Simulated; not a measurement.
# InAgTe2: valence-band photoemission, part 2 of 4

Aim: the valence spectrum of InAgTe2 from He I to hard X-rays, and which orbitals make each feature.

DFT, PBEsol, plane-wave PAW, default files, scalar-relativistic (the session's first sound run).

So far. Step 2 (Self-consistent run, DOS and bands): At this level the gap is 0.32 eV on the path.

### 3. With spin–orbit coupling

This step: DFT, PBEsol, plane-wave PAW, default files, with spin-orbit coupling.

Spin–orbit coupling splits and shifts levels of heavy atoms, so the bands are solved again with spinors.

The input, input.yaml:

```yaml
crystal:
  lattice:
    - [-3.2336, 3.2336, 6.31655]
    - [3.2336, -3.2336, 6.31655]
    - [3.2336, 3.2336, -6.31655]
  atoms:
    - { symbol: Te, position: [0.1368, 0.625, 0.0118] }
    - { symbol: Te, position: [0.875, 0.8632, 0.4882] }
    - { symbol: Te, position: [0.6132, 0.125, 0.9882] }
    - { symbol: Te, position: [0.375, 0.3868, 0.5118] }
    - { symbol: In, position: [0.25, 0.75, 0.5] }
    - { symbol: In, position: [0.5, 0.5, 0.0] }
    - { symbol: Ag, position: [0.75, 0.25, 0.5] }
    - { symbol: Ag, position: [0.0, 0.0, 0.0] }
kpoints:
  mp_grid: { grid: [6, 6, 6] }
  band_path:
    path:
      - [[0.0, 0.0, 0.0], [0.0, 0.0, 0.5], [0.25, 0.25, 0.25], [0.0, 0.5, 0.0], [0.0, 0.0, 0.0], [0.5, 0.5, -0.5], [0.315517, 0.684483, -0.315517]]
      - [[-0.315517, 0.315517, 0.315517], [0.0, 0.0, 0.0]]
      - [[0.0, 0.0, 0.5], [-0.131034, 0.131034, 0.5]]
      - [[0.5, 0.5, -0.131034], [0.5, 0.5, -0.5]]
    npoints: 10
scf:
  occupations: { method: fermi_dirac, width: 0.02 }
  n_extra_bands: 40
hamiltonian:
  xc: pbesol
  pseudopotentials: { kind: paw_fr }
output:
  forces: true
  stress: true
  dos:
    projected: true
    de: 0.05
    e_range: [-30, 12]
    nscf_kmesh: { grid: [10, 10, 10] }
    method: { smearing: { sigma: 0.08, scheme: gaussian } }
  fatbands: true
magnetization:
  noncollinear: true
  spin_orbit: true
```

On the command line:

```console
> dft run input.yaml --threads 4 --pin off --max-ram 8192MiB --backend cpu --events-out ev --progress --plain --runs-dir out
```

Numbers of over 12 decimals in the logs are rounded to 6 here.

Output:

```text
scf.n_extra_bands = 40 over 128 filled bands (N_el = 128.0): the run solves 168 bands
Engine: dft, aarch64-unknown-linux-gnu
Pseudopotentials: kind: paw_fr
Pseudopotential: Te, paw_fr, valence charge 16, recommended cutoff 420 eV (normal), Te.paw#standard-fr
Pseudopotential: In, paw_fr, valence charge 13, recommended cutoff 420 eV (normal), In.paw#standard-fr
Pseudopotential: Ag, paw_fr, valence charge 19, recommended cutoff 420 eV (normal), Ag.paw#standard-fr
Functional definition: PBEsol
  exchange = pbesol_x
  correlation = pbesol_c
non-collinear run that drives no moment, with spin-orbit: no starting moment large enough to seed its density (crystal.atoms[].spin), no starting occupations that ask for one, no magnetisation constraint and no magnetic field, so the semilocal B_xc is pinned to zero
Crystal: 8 atoms, lattice volume = 264.188 Å³
Basis set: ecut = 420 eV, 5149 PW (Γ), exchange–correlation on 108×108×108 points (8 copies of the dense FFT grid, shifted against one another)
Bands: 168, of which v1, the nominal top of the filled ones, is band 128 counted from 1 (127 counted from 0)
Symmetry: 8 space group operations + 8 with time reversal
Magnetic group: BNS 122.334 (UNI 994), of the structure as read, at distance tolerance 6.4e-5 Å
k-points: 30 of 216 (time reversal used)
Projection manifold: j_resolved (fully-relativistic pseudo-atomic orbitals)
Non-local potential: Te, projectors of the file, l = 0: 2, l = 1: 4, l = 2: 4, l = 3: 4
Non-local potential: In, projectors of the file, l = 0: 2, l = 1: 4, l = 2: 4, l = 3: 4
Non-local potential: Ag, projectors of the file, l = 0: 3, l = 1: 4, l = 2: 4, l = 3: 2
PAW form: soft (Blöchl's): semilocal exchange-correlation on the pseudo side does not see the compensation charge
PAW frozen core: Te, regenerated for the run's functional, and the local potential with it (the file was generated under x = pbe(κ = 0.804, μ = 0.219515), c = pbe(β = 0.066725))
PAW frozen core: In, regenerated for the run's functional, and the local potential with it (the file was generated under x = pbe(κ = 0.804, μ = 0.219515), c = pbe(β = 0.066725))
PAW frozen core: Ag, regenerated for the run's functional, and the local potential with it (the file was generated under x = pbe(κ = 0.804, μ = 0.219515), c = pbe(β = 0.066725))
PAW one-centre angular grid: Te, 590 points (default); XC on 64 Gauss nodes
PAW one-centre angular grid: In, 590 points (default); XC on 64 Gauss nodes
PAW one-centre angular grid: Ag, 590 points (default); XC on 96 Gauss nodes
Initial density: superposition of atomic densities (chi_scale 0.1, normalization cell, long waves kept (reshape's long-wave potential 0.01 eV rms))
Initial wavefunctions: pseudopotential atomic-orbital guess
Functional: x = pbesol(κ = 0.804, μ = 0.123457), c = pbesol(β = 0.046)
SCF iter   1: F=—  HF=-53722.202412 eV  |F-HF|=—  |Δ(HF+E_count)|=         —  Δρ=2.36e-2  dr2=1.42e0  dr2_m=0.00e0 (ungated)  ethr=3.10e-3  |M|=0.00e0 ∫|m|=0.00e0 μB  |m|>n=0.0e0 m-floor=0.0e0 τ_xc=0.0e0  β_m=0.30  ⟨swp⟩=7.2  Hψ=24208  notcnv=0  defer=687
preconditioner: auto → Resta (q_TF=auto, 2.418 Å⁻¹)  ε∞=3.4  [insulator: Δε(μ)=0.045 eV  Ē_g=12.412 eV  σ=0.020 eV  W_gap=0.51  n_scr=68 (ndim 8)  ℏωp=19.4 eV  f_vac=0.096  D(μ)=0.18/eV (n_scr^D=0)  ε∞_Penn≈3.4]
spin=Noncollinear: Resta preconditioning applied to the charge; magnetization (m_x, m_y, m_z) channels mix plain (no charge-response kernel on spin).
SCF iter   2: F=—  HF=-53721.976650 eV  |F-HF|=—  |Δ(HF+E_count)|=   2.26e-1  Δρ=1.51e-2  dr2=5.13e-1  dr2_m=0.00e0 (ungated)  ethr=1.11e-3  |M|=0.00e0 ∫|m|=0.00e0 μB  |m|>n=0.0e0 m-floor=0.0e0 τ_xc=0.0e0  β_m=0.51  ⟨swp⟩=2.0  Hψ=5983  notcnv=0  defer=1005
SCF iter   3: F=—  HF=-53721.869638 eV  |F-HF|=—  |Δ(HF+E_count)|=   1.07e-1  Δρ=4.99e-3  dr2=6.21e-2  dr2_m=0.00e0 (ungated)  ethr=4.01e-4  |M|=0.00e0 ∫|m|=0.00e0 μB  |m|>n=0.0e0 m-floor=0.0e0 τ_xc=0.0e0  β_m=0.62  ⟨swp⟩=3.0  Hψ=7542  notcnv=0  defer=1028
SCF iter   4: F=—  HF=-53721.862048 eV  |F-HF|=—  |Δ(HF+E_count)|=   7.59e-3  Δρ=8.08e-4  dr2=2.89e-3  dr2_m=0.00e0 (ungated)  ethr=4.85e-5  |M|=0.00e0 ∫|m|=0.00e0 μB  |m|>n=0.0e0 m-floor=0.0e0 τ_xc=0.0e0  β_m=0.72  ⟨swp⟩=2.4  Hψ=5278  notcnv=0  defer=1028
SCF iter   5: F=—  HF=-53721.863712 eV  |F-HF|=—  |Δ(HF+E_count)|=   1.66e-3  Δρ=3.28e-4  dr2=4.86e-4  dr2_m=0.00e0 (ungated)  ethr=2.26e-6  |M|=0.00e0 ∫|m|=0.00e0 μB  |m|>n=0.0e0 m-floor=0.0e0 τ_xc=0.0e0  β_m=0.86  ⟨swp⟩=2.0  Hψ=5538  notcnv=0  defer=1028
SCF iter   6: F=—  HF=-53721.864233 eV  |F-HF|=—  |Δ(HF+E_count)|=   5.21e-4  Δρ=7.91e-5  dr2=1.79e-5  dr2_m=0.00e0 (ungated)  ethr=3.80e-7  |M|=0.00e0 ∫|m|=0.00e0 μB  |m|>n=0.0e0 m-floor=0.0e0 τ_xc=0.0e0  β_m=0.93  ⟨swp⟩=2.0  Hψ=5576  notcnv=0  defer=1028
SCF iter   7: F=—  HF=-53721.864191 eV  |F-HF|=—  |Δ(HF+E_count)|=   4.19e-5  Δρ=1.55e-5  dr2=6.31e-7  dr2_m=0.00e0 (ungated)  ethr=1.40e-8  |M|=0.00e0 ∫|m|=0.00e0 μB  |m|>n=0.0e0 m-floor=0.0e0 τ_xc=0.0e0  β_m=0.92  ⟨swp⟩=2.0  Hψ=6818  notcnv=0  defer=1028
SCF iter   8: F=-53721.864192 eV  HF=-53721.864192 eV  |F-HF|=6.05e-8  |Δ(HF+E_count)|=   9.72e-7  Δρ=4.95e-6  dr2=6.22e-8  dr2_m=0.00e0 (ungated)  ethr=7.81e-11  |M|=0.00e0 ∫|m|=0.00e0 μB  |m|>n=0.0e0 m-floor=0.0e0 τ_xc=0.0e0  ⟨swp⟩=14.5  Hψ=30780  notcnv=0
SCF 1 converged in 8 iterations: F = -53721.864192 eV  dr2 = 6.22e-8
[...]
NSCF: frozen V_eff on 94 k-points
NSCF: frozen V_eff on 102 k-points
```

Wall time 17 min (4 threads of Arm Neoverse V2, shared host); peak memory 5.3 GiB.

The run was cut off at the time limit after its SCF cycle had converged; no result of it is taken.

### 4. With LDA

This step: DFT, LDA, plane-wave PAW, default files, scalar-relativistic.

The run is repeated with LDA on the same cell, to see how much the levels hang on the functional.

Edit input.yaml of step 3 so:

```diff
@@ -25,6 +25,6 @@
   occupations: { method: fermi_dirac, width: 0.02 }
-  n_extra_bands: 40
+  n_extra_bands: 20
 hamiltonian:
-  xc: pbesol
-  pseudopotentials: { kind: paw_fr }
+  xc: lda
+  pseudopotentials: { kind: paw }
 output:
@@ -37,6 +37,2 @@
     nscf_kmesh: { grid: [10, 10, 10] }
-    method: { smearing: { sigma: 0.08, scheme: gaussian } }
   fatbands: true
-magnetization:
-  noncollinear: true
-  spin_orbit: true
```

Output:

```text
[...]
Crystal: 8 atoms, lattice volume = 264.188 Å³
Basis set: ecut = 420 eV, 5149 PW (Γ)
Bands: 84, of which v1, the nominal top of the filled ones, is band 64 counted from 1 (63 counted from 0)
Symmetry: 8 space group operations
[...]
k-points: 30 of 216 (time reversal used)
[...]
SCF iter   1: F=—  HF=-53140.794560 eV  |F-HF|=—  |Δ(HF+E_count)|=         —  Δρ=6.94e-3  dr2=9.07e-2  ethr=1.77e-3  ⟨swp⟩=6.1  Hψ=9937  notcnv=0  defer=257
[...]
SCF iter   7: F=-53140.765795 eV  HF=-53140.765795 eV  |F-HF|=1.81e-8  |Δ(HF+E_count)|=   2.86e-7  Δρ=4.38e-6  dr2=4.97e-8  ethr=7.81e-11  ⟨swp⟩=13.9  Hψ=14781  notcnv=0
SCF 1 converged in 7 iterations: F = -53140.765795 eV  dr2 = 4.97e-8
[...]
NSCF: frozen V_eff on 94 k-points
[...]
SCF converged after 7 iterations
Free energy (F): -53140.765795 eV
[...]
Internal energy: -53140.765778 eV  (E = F + TS)
E sigma→0 (E₀):  -53140.765786 eV
Entropy (-TS):   -0.000017 eV (-0.002 meV/atom)
Fermi energy:    7.429395 eV
[...]
--- Forces (eV/Å), atoms counted from 1 ---
  atom   1  Te    -0.00000000    -0.92717213     0.00000000
  atom   2  Te     0.92717213    -0.00000000     0.00000000
  atom   3  Te    -0.00000000     0.92717213    -0.00000000
  atom   4  Te    -0.92717213     0.00000000     0.00000000
  atom   5  In     0.00000000     0.00000000    -0.00000000
  atom   6  In     0.00000000    -0.00000000     0.00000000
  atom   7  Ag     0.00000000    -0.00000000    -0.00000000
  atom   8  Ag     0.00000000     0.00000000     0.00000000
  max |Σ_I F_I| component: 1.12e-16 eV/Å
--- Stress (GPa, compression-positive) ---
       -0.925494      -0.000000       0.000000
       -0.000000      -0.925494       0.000000
        0.000000       0.000000      -0.874835
  P = ⅓ Tr σ = -0.9086 GPa (-9.086 kbar)
--- Band table (eV; the first three rows and the last of 30) ---
  k-point 0: bands = [... 60 lower, 5.5002, 7.2303, 7.2303, 7.3316, 7.5266, 9.3832, 9.5342, 10.8652, ... 16 higher]
  k-point 1: bands = [... 60 lower, 5.7478, 5.9984, 6.9416, 7.1546, 8.5514, 9.5232, 10.2485, 10.5334, ... 16 higher]
  k-point 2: bands = [... 60 lower, 6.0048, 6.0822, 6.5551, 6.9561, 8.9210, 9.1992, 10.1244, 10.2238, ... 16 higher]
  k-point 29: bands = [... 60 lower, 6.0245, 6.0245, 6.3948, 6.3948, 9.1664, 9.1664, 9.4342, 9.4342, ... 16 higher]
```

It took 2.2 min on 4 threads; peak memory 1.6 GiB.

Numbers from this step:

```yaml
free_energy: -53140.7658 eV
fermi_energy: 7.429 eV
pressure: -0.9086 GPa
gap_on_the_k_mesh: 0.1950 eV
gap_on_the_path: 0.195 eV
least_direct_gap_on_the_path: 0.195 eV
```

Electronic bands along the path, in eV, zero at the valence-band maximum; v1 is the highest filled band, c1 the lowest empty one:

```csv
point,v4,v3,v2,v1,c1,c2,c3,c4
Γ,-1.83,-0.10,-0.10,0.00,0.20,2.05,2.20,3.53
halfway,-1.44,-1.28,-0.72,-0.27,1.52,2.17,2.86,3.07
X,-0.87,-0.87,-0.53,-0.53,1.14,1.14,2.82,2.82
halfway,-0.87,-0.87,-0.64,-0.64,1.34,1.34,2.69,2.69
P,-0.86,-0.86,-0.74,-0.74,1.56,1.56,2.51,2.51
halfway,-1.28,-1.09,-0.85,-0.74,1.59,2.02,2.74,3.25
N,-1.71,-1.27,-1.12,-0.58,1.92,2.36,2.99,3.56
halfway,-1.65,-1.32,-0.59,-0.24,1.44,2.42,2.77,3.01
Γ,-1.83,-0.10,-0.10,0.00,0.20,2.05,2.20,3.53
halfway,-1.59,-1.19,-0.50,-0.50,1.51,2.08,2.40,2.78
M,-1.31,-1.31,-0.94,-0.94,1.83,1.83,2.10,2.10
halfway,-1.52,-1.16,-1.04,-0.78,1.80,2.02,2.23,2.47
S,-1.65,-1.45,-0.78,-0.54,1.83,2.18,2.43,3.09
jump to S0,-1.65,-1.45,-0.78,-0.54,1.83,2.18,2.43,3.09
halfway,-1.61,-1.25,-0.72,-0.43,1.68,2.59,2.77,3.13
Γ,-1.83,-0.10,-0.10,0.00,0.20,2.05,2.20,3.53
jump to X,-0.87,-0.87,-0.53,-0.53,1.14,1.14,2.82,2.82
halfway,-0.88,-0.88,-0.59,-0.59,1.20,1.20,2.95,2.95
R,-0.91,-0.91,-0.73,-0.73,1.38,1.38,3.21,3.21
jump to G,-0.91,-0.91,-0.73,-0.73,1.38,1.38,3.21,3.21
halfway,-1.16,-1.16,-0.95,-0.95,1.90,1.90,2.56,2.56
M,-1.31,-1.31,-0.94,-0.94,1.83,1.83,2.10,2.10
```

Of the projections kept (Te s, Te p, In s, In p, Ag s, Ag d, not projected), the largest for each band there; the rest of the weight can lie on other orbitals:

| point | v4 | v3 | v2 | v1 | c1 | c2 | c3 | c4 |
| --- | --- | --- | --- | --- | --- | --- | --- | --- |
| Γ | Te p 0.76 | Te p 0.82 | Te p 0.82 | Te p 0.83 | Ag s 0.32 | In p 0.58 | Te p 0.41 | In p 0.63 |
| X | Te p 0.77 | Te p 0.77 | Te p 0.79 | Te p 0.79 | In s 0.30 | In s 0.30 | In p 0.31 | In p 0.31 |
| P | Te p 0.79 | Te p 0.79 | Te p 0.75 | Te p 0.75 | Te p 0.44 | Te p 0.44 | Ag s 0.39 | Ag s 0.39 |
| N | Te p 0.68 | Te p 0.75 | Te p 0.75 | Te p 0.75 | Te p 0.48 | Te p 0.40 | In p 0.63 | Ag s 0.39 |
| Γ | Te p 0.76 | Te p 0.82 | Te p 0.82 | Te p 0.83 | Ag s 0.32 | In p 0.58 | Te p 0.41 | In p 0.63 |
| M | Te p 0.69 | Te p 0.69 | Te p 0.80 | Te p 0.80 | Te p 0.49 | Te p 0.49 | In p 0.63 | In p 0.63 |

The DOS has structure finer than the step of the table below, so its rows give means over 1 eV, whole bins alone (the curve runs from -16.3 to 7.73 eV). Peaks (eV: height): total -14.6: 80, -10.8: 19.7, -3.6: 26.6; Ag 4d -4.0: 19.8, -3.6: 22.4; Te 5p -4.2: 6.59, -1.6: 5.65, -1.2: 5.72, -0.6: 6.40; Te 5s -14.8: 1.89, -11.5: 4.09, -11.1: 5.28, -10.8: 15.1; In 5p -10.8: 2.77, 2.8: 3.26, 4.0: 2.50, 4.8: 2.41.

* holds the states left over by the projection beside any projected weight of its own. The DOS by E, zero at the valence-band maximum; means over each step; 7 of 10 lines; values in states/eV/cell:

| E (eV) | total | Ag 4d | Te 5p | Te 5s | In 5p | In 5s | Ag 5s |
| --- | --- | --- | --- | --- | --- | --- | --- |
| -15 | 19.0 | 0.00116 | 0.0884 | 0.212 | 0.0206 | 0.00293 | 0.00391 |
| -14 | 1.02 | 0 | 0.00196 | 3.8e-5 | 3.3e-5 | 3.8e-6 | 4.9e-6 |
| -13 | 0 | 0 | 0 | 0 | 0 | 0 | 0 |
| -12 | 1.13 | 0.00762 | 0.0196 | 0.787 | 0.0480 | 0.184 | 0.0649 |
| -11 | 6.87 | 0.100 | 0.0457 | 5.20 | 0.850 | 0.274 | 0.168 |
| -10 | 0 | 0 | 0 | 0 | 0 | 0 | 0 |
| -9 | 0 | 0 | 0 | 0 | 0 | 0 | 0 |
| -8 | 0 | 0 | 0 | 0 | 0 | 0 | 0 |
| -7 | 0.0215 | 3.6e-4 | 0.00957 | 1.9e-4 | 7.2e-5 | 0.0111 | 2.0e-6 |
| -6 | 2.88 | 0.146 | 1.26 | 0.157 | 0.0717 | 1.19 | 0.0175 |
| -5 | 1.10 | 0.126 | 0.471 | 0.0761 | 0.0287 | 0.349 | 0.0429 |
| -4 | 18.1 | 12.9 | 3.91 | 0.0458 | 0.667 | 0.0766 | 0.447 |
| -3 | 8.45 | 4.13 | 2.80 | 0.0900 | 0.854 | 0.0906 | 0.423 |
| -2 | 6.24 | 1.28 | 3.73 | 0.180 | 0.729 | 0.0692 | 0.129 |
| -1 | 6.08 | 0.989 | 4.42 | 0.111 | 0.277 | 0.0488 | 0.0618 |
| 0 | 1.16 | 0.177 | 0.910 | 0.00687 | 0.0243 | 0.00438 | 0.00311 |
| 1 | 0.833 | 0.0139 | 0.319 | 0.0786 | 0.0763 | 0.243 | 0.0682 |
| 2 | 3.53 | 0.0532 | 1.33 | 0.217 | 0.629 | 0.930 | 0.0912 |
| 3 | 4.87 | 0.0251 | 0.806 | 0.430 | 1.82 | 0.131 | 0.850 |
| 4 | 5.70 | 0.0231 | 1.18 | 0.141 | 1.90 | 0.112 | 0.706 |
| 5 | 6.50 | 0.0223 | 1.02 | 0.0658 | 1.49 | 0.0746 | 0.391 |
| 6 | 5.43 | 0.0117 | 0.457 | 0.0570 | 0.719 | 0.0456 | 0.144 |
| 7 | 5.33 | 0.00874 | 0.312 | 0.0347 | 0.482 | 0.0452 | 0.115 |

Maxima picked by a test of local sharpness, so broad peaks and shoulders can be missing; peaks within 0.45 eV of a curve's cut are left out. Valence peaks, by row:

```csv
photon energy (eV),binding energy (eV),height (% of the maximum within 13 eV),main shell,its share (%)
21.2,6,16.03,Te 5p,91.04
21.2,5.5,17.56,Te 5p,85.23
21.2,4,100,Ag 4d,49.68
21.2,2.6,57.03,Te 5p,77.97
21.2,1.6,57.76,Te 5p,87.18
21.2,1.2,60.03,Te 5p,89.98
21.2,0.5996,55.97,Te 5p,91.6
150,14.7,47,In 4d,90.88
150,10.85,81.7,Te 5s,92.8
150,6,24.08,In 5s,54.44
150,5.5,24.51,In 5s,43.92
150,3.65,100,Ag 4d,78.55
150,2.65,37.21,Te 5p,46.2
150,1.8,34.24,Te 5p,53.52
150,1.65,34.22,Te 5p,57.35
150,1.2,33.09,Te 5p,64.59
150,0.5996,28.33,Te 5p,71.59
1487,14.7,136.9,In 4d,99.31
1487,10.85,18.75,Te 5s,72.46
1487,5.5,9.582,Ag 4d,37.14
1487,3.65,100,Ag 4d,90.97
1487,1.8,20.69,Ag 4d,46.59
1487,1.65,20.66,Te 5p,46.88
1487,1.2,19.63,Te 5p,53.73
1487,0.5996,17.28,Te 5p,57.94
8048,14.7,84.78,In 4d,93.67
8048,10.85,100,Te 5s,92.35
8048,6,30.37,In 5s,49.24
8048,5.5,30.17,In 5s,40.7
8048,3.95,82.29,Ag 4d,51.9
8048,2.6,46.78,Te 5p,64.75
8048,1.6,46.9,Te 5p,73.14
8048,1.2,47.09,Te 5p,78.15
8048,0.5996,41.4,Te 5p,84.36
```

Spectra as before, but with a recipe of its own (widths, and in some runs the light), which changes peak heights and what is resolved: Gaussian 0.15 eV, Lorentzian 0.1 eV plus 0.05 times the binding energy, linear light, analyser at 10°, Fermi edge at 20 K; some photon energies differ too.

Side by side:

```csv
quantity,this run,base run,difference
gap on the path (eV),0.195,0.3211,-0.126
least direct gap on the path (eV),0.195,0.3211,-0.126
gap on the k-mesh (eV),0.19504,0.32113,-0.126
```

The two runs differ clearly in the gap on the path: 0.195 eV against 0.321 eV.

(Continued in part 3 of 4.)

[Logs are printed without paths, hosts, clocks, repeated set-up lines and the standing remarks that a program may print on its own settings, such as how far it seeks lower states.]

[Hosts, paths, dates, database ids (printed as entryN), source tags and the programs' standing remarks are cut or masked in the printed files.]

[Maps of the electrostatic potential energy from the program leave out the sawtooth potential of an applied field or a dipole correction, so their vacuum need not be flat; work functions include it.]

[Peak lists hold at most the 14 tallest peaks of each spectrum; further lines can be left out.]
